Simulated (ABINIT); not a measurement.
# Beyond one shot: Ca2Sn (Fm-3m), part 3 of 3

How far does self-consistency move the gap of Ca2Sn (Fm-3m)?

ABINIT 10.8.3; PBEsol and many-body steps on it, plane waves. Known limits of the many-body steps: not at the basis limit; exchange with frozen shells missing; mesh may overstate the screening; no spin-orbit coupling; coarse k mesh.

So far. Step 10 (evGW, cycle 1): Against G0W0 in ABINIT (2×2×2 mesh, 88 bands, screening to 106.1 eV, Godby-Needs plasmon pole), the gap moves by +0.189 eV. Step 13 (evGW, cycle 2): Against the cycle before, the gap moves by +0.013 eV.

## 15. Screening, 2×2×2 mesh, 88 bands, screening to 106.1 eV

This step: RPA screening on PBEsol from quasiparticle energies, plane waves, norm-conserving pseudopotentials.

Input file run.abi:

```
acell 3*1.0 Angstrom
rprim 
  0.000000000000 3.780530860000 3.780530860000
  3.780530860000 0.000000000000 3.780530860000
  3.780530860000 3.780530860000 0.000000000000
ntypat 2
znucl 20 50
natom 3
typat 1 1 2
xred 
  0.750000000000 0.750000000000 0.750000000000
  0.250000000000 0.250000000000 0.250000000000
  0.000000000000 0.000000000000 0.000000000000
pp_dirpath "pseudos"
pseudos "Ca.upf, Sn.upf"
ecut 32
ngkpt 2 2 2
nshiftk 1
shiftk 0 0 0
kptopt 1
chksymbreak 0
istwfk *1
occopt 1
irdwfk 1
optdriver 3
nband 88
ecuteps 3.9
inclvkb 2
awtr 1
symchi 1
irdqps 1
gwcalctyp 10
nqptdm 2
qptdm 
  0.5000000000 0.0000000000 0.0000000000
  0.5000000000 0.5000000000 0.0000000000
indata_prefix "in"
outdata_prefix "out"
tmpdata_prefix "tmp"
```

Input file mrgscr.stdin:

```
2
merged
q0_SCR
out_SCR
1
```

On the command line:

```
> OMP_NUM_THREADS=1 mpirun -n 4 abinit run.abi > log; mrgscr < mrgscr.stdin
```

Numbers of over 12 decimals in the logs are rounded to 6 here.

The log of the run:

```text
.Version 10.8.3 of ABINIT. v10.8.2 released Aug 2026.

 Symmetries : space group Fm -3 m (#225); Bravais cF (face-center cubic)
[... echo of the input left out ...]
== DATASET  1 ==================================================================
-   mpi_nproc: 4, omp_nthreads: 1 (-1 if OMP is not activated)

--- !DatasetInfo
iteration_state: {dtset: 1, }
dimensions: {natom: 3, nkpt: 3, mband: 88, nsppol: 1, nspinor: 1, nspden: 1, mpw: 6346, }
cutoff_energies: {ecut:  32.0, pawecutdg:  -1.0, }
[...]
q-point number  2        q = ( 0.500000, 0.500000, 0.000000) [r.l.u.]
--------------------------------------------------------------------------------
[... chi0 elements left out ...]
  Average fulfillment of the sum rule on Im[epsilon] for q-point    3 :     61.64  [%]

== END DATASET(S) ==============================================================
================================================================================

 -outvars: echo values of variables after computation  --------
           etotal      0.0000000000E+00
            nband          88
             nkpt           3
          spgroup         225
 [... the other variables as echoed above ...]

 Calculation completed.
```

It took 4 s on 4 MPI ranks of Arm Neoverse V2, shared host; peak memory 0.7 GiB; 16 s of CPU time.

Numbers from this step:

| Quantity | Value |
| --- | --- |
| plasma frequency | 20.83 eV |
| plane waves in the screening matrix | 283 |

This screening reads the quasiparticle levels of the cycle before.

## 16. evGW, cycle 3

This step: evGW on PBEsol, plane waves, norm-conserving pseudopotentials.

run.abi, as its differences from that of step 15:

```diff
@@ -24,14 +24,20 @@
 irdwfk 1
-optdriver 3
+optdriver 4
 nband 88
-ecuteps 3.9
-inclvkb 2
-awtr 1
-symchi 1
-irdqps 1
 gwcalctyp 10
-nqptdm 2
-qptdm 
+ecutsigx 32
+symsigma 1
+nkptgw 3
+kptgw 
+  0.0000000000 0.0000000000 0.0000000000
   0.5000000000 0.0000000000 0.0000000000
   0.5000000000 0.5000000000 0.0000000000
+bdgw 
+  14 26
+  14 26
+  14 26
+ecuteps 3.9
+irdscr 1
+ppmodel 1
+irdqps 1
 indata_prefix "in"
```

On the command line:

```
> OMP_NUM_THREADS=1 mpirun -n 4 abinit run.abi > log
```

The log of the run:

```text
.Version 10.8.3 of ABINIT. v10.8.2 released Aug 2026.

 Symmetries : space group Fm -3 m (#225); Bravais cF (face-center cubic)
[... echo of the input left out ...]
== DATASET  1 ==================================================================
-   mpi_nproc: 4, omp_nthreads: 1 (-1 if OMP is not activated)

--- !DatasetInfo
iteration_state: {dtset: 1, }
dimensions: {natom: 3, nkpt: 3, mband: 88, nsppol: 1, nspinor: 1, nspden: 1, mpw: 6346, }
cutoff_energies: {ecut:  32.0, pawecutdg:  -1.0, }
[...]
Convergence of QP corrections
 >>>>> For spin  1 <<<<<
.  kptgw no:  1; Maximum DeltaE = (   0.000   0.000) for band index: 11
.  kptgw no:  2; Maximum DeltaE = (  -0.000  -0.005) for band index:  1
.  kptgw no:  3; Maximum DeltaE = (  -0.010   0.000) for band index:  1

== END DATASET(S) ==============================================================
================================================================================

 -outvars: echo values of variables after computation  --------
           etotal      0.0000000000E+00
            nband          88
             nkpt           3
          spgroup         225
 [... the other variables as echoed above ...]

 Calculation completed.
```

Wall time 15 s (4 MPI ranks); peak memory 1.2 GiB; 60 s of CPU time.

This step gave:

- quasiparticle gap on the points computed: 1.343 eV
- gap of the density functional on the mesh: 0.6313 eV
- k of the valence top: 0.5, 0, 0
- k of the conduction bottom: 0.5, 0.5, 0
- least direct quasiparticle gap on the computed points: 1.664 eV

Against the cycle before, the gap moves by −0.004 eV.

## 17. Side by side

Times are wall times on 4 MPI ranks of Arm Neoverse V2, shared host, good to a factor of about two. A run's time includes the screening step that it read.

| run | mesh | bands | screening cutoff (eV) | DFT gap (eV) | gap on the mesh (eV) | direct (eV) | ε∞ used | time |
| --- | --- | --- | --- | --- | --- | --- | --- | --- |
| G0W0 | 2×2×2 | 88 | 106.1 | 0.631 | 1.145 | 1.423 | 46.81 | 14 s |
| evGW0, cycle 1 | 2×2×2 | 88 | 106.1 | 0.631 | 1.289 | 1.630 | 46.81 | 22 s |
| evGW0, cycle 2 | 2×2×2 | 88 | 106.1 | 0.631 | 1.228 | 1.540 | 46.81 | 22 s |
| evGW0, cycle 3 | 2×2×2 | 88 | 106.1 | 0.631 | 1.235 | 1.549 | 46.81 | 22 s |
| evGW, cycle 1 | 2×2×2 | 88 | 106.1 | 0.631 | 1.334 | 1.654 | 31.21 | 24 s |
| evGW, cycle 2 | 2×2×2 | 88 | 106.1 | 0.631 | 1.347 | 1.669 | 29.74 | 24 s |
| evGW, cycle 3 | 2×2×2 | 88 | 106.1 | 0.631 | 1.343 | 1.664 | 29.62 | 24 s |

## 18. Results

| Quantity | Value |
| --- | --- |
| G0W0 | 1.145 eV |
| evGW0, cycle 1 | 1.289 eV |
| evGW0, cycle 2 | 1.228 eV |
| evGW0, cycle 3 | 1.235 eV |
| evGW, cycle 1 | 1.334 eV |
| evGW, cycle 2 | 1.347 eV |
| evGW, cycle 3 | 1.343 eV |
| known limits | not at the basis limit; exchange with frozen shells missing; mesh may overstate the screening; no spin-orbit coupling; coarse k mesh |

What this shows: Only the bands that the input lists are updated; the others, empty or deep, keep the functional's energies or take a rigid shift. The evGW loop starts from the last levels of evGW0, so its cycles and time come on top of those. evGW0 ends at 1.23 eV, +0.09 eV from G0W0, after 3 cycles that took 45 s beside the first screening; the last moved the gap by 0.007 eV. evGW ends at 1.34 eV, +0.20 eV from G0W0, after 3 cycles that took 73 s beside the first screening; the last moved the gap by 0.004 eV. The first cycle of evGW0 takes the full correction, without the factor Z, so it overshoots the one-shot value. Bands and cutoff are finite, so the gap is not at the basis limit. The miss can reach some tenths of an eV and take either sign; the mesh is an error of its own. The 2×2×2 mesh is coarse for this cell, which bears on the long-range parts of exchange and screening. The norm-conserving file of at least one element keeps a d shell over frozen s and p shells of the same row. Exchange with those shells is missing from the self-energy, an error of 0.3 to 0.9 eV in cases checked, whose sign depends on which edge lies on those atoms. The RPA ε∞ on this mesh reaches over 25; with a narrow direct gap a coarse mesh can overstate it, and the correction is then too small. In the updated screening the q = 0 part is built from Kohn-Sham bands under a rigid shift, the other q from the quasiparticle levels. The many-body steps are scalar-relativistic: spin-orbit coupling is not in them.

[Paths, hosts, dates, memory and timing lines, banners, echoed tables and standing remarks are left out of the program output.]

[Logs are printed without paths, hosts, clocks, repeated set-up lines and the standing remarks that a program may print on its own settings, such as how far it seeks lower states.]

[Runs of the session that timed out or met a known fault of the program may be left out.]

[Hosts, paths, dates, database ids (printed as entryN), source tags and the programs' standing remarks are cut or masked in the printed files.]

[G0W0 gaps are taken among the corrected bands and points alone; a level outside them can change the order at an edge.]

[Where the unnamed code stands beside ABINIT at settings called matched, ABINIT's density can come from a denser mesh and the files from another edition; pairs whose starting gaps differed by over 0.03 eV were left out, so agreement reads better than it is.]
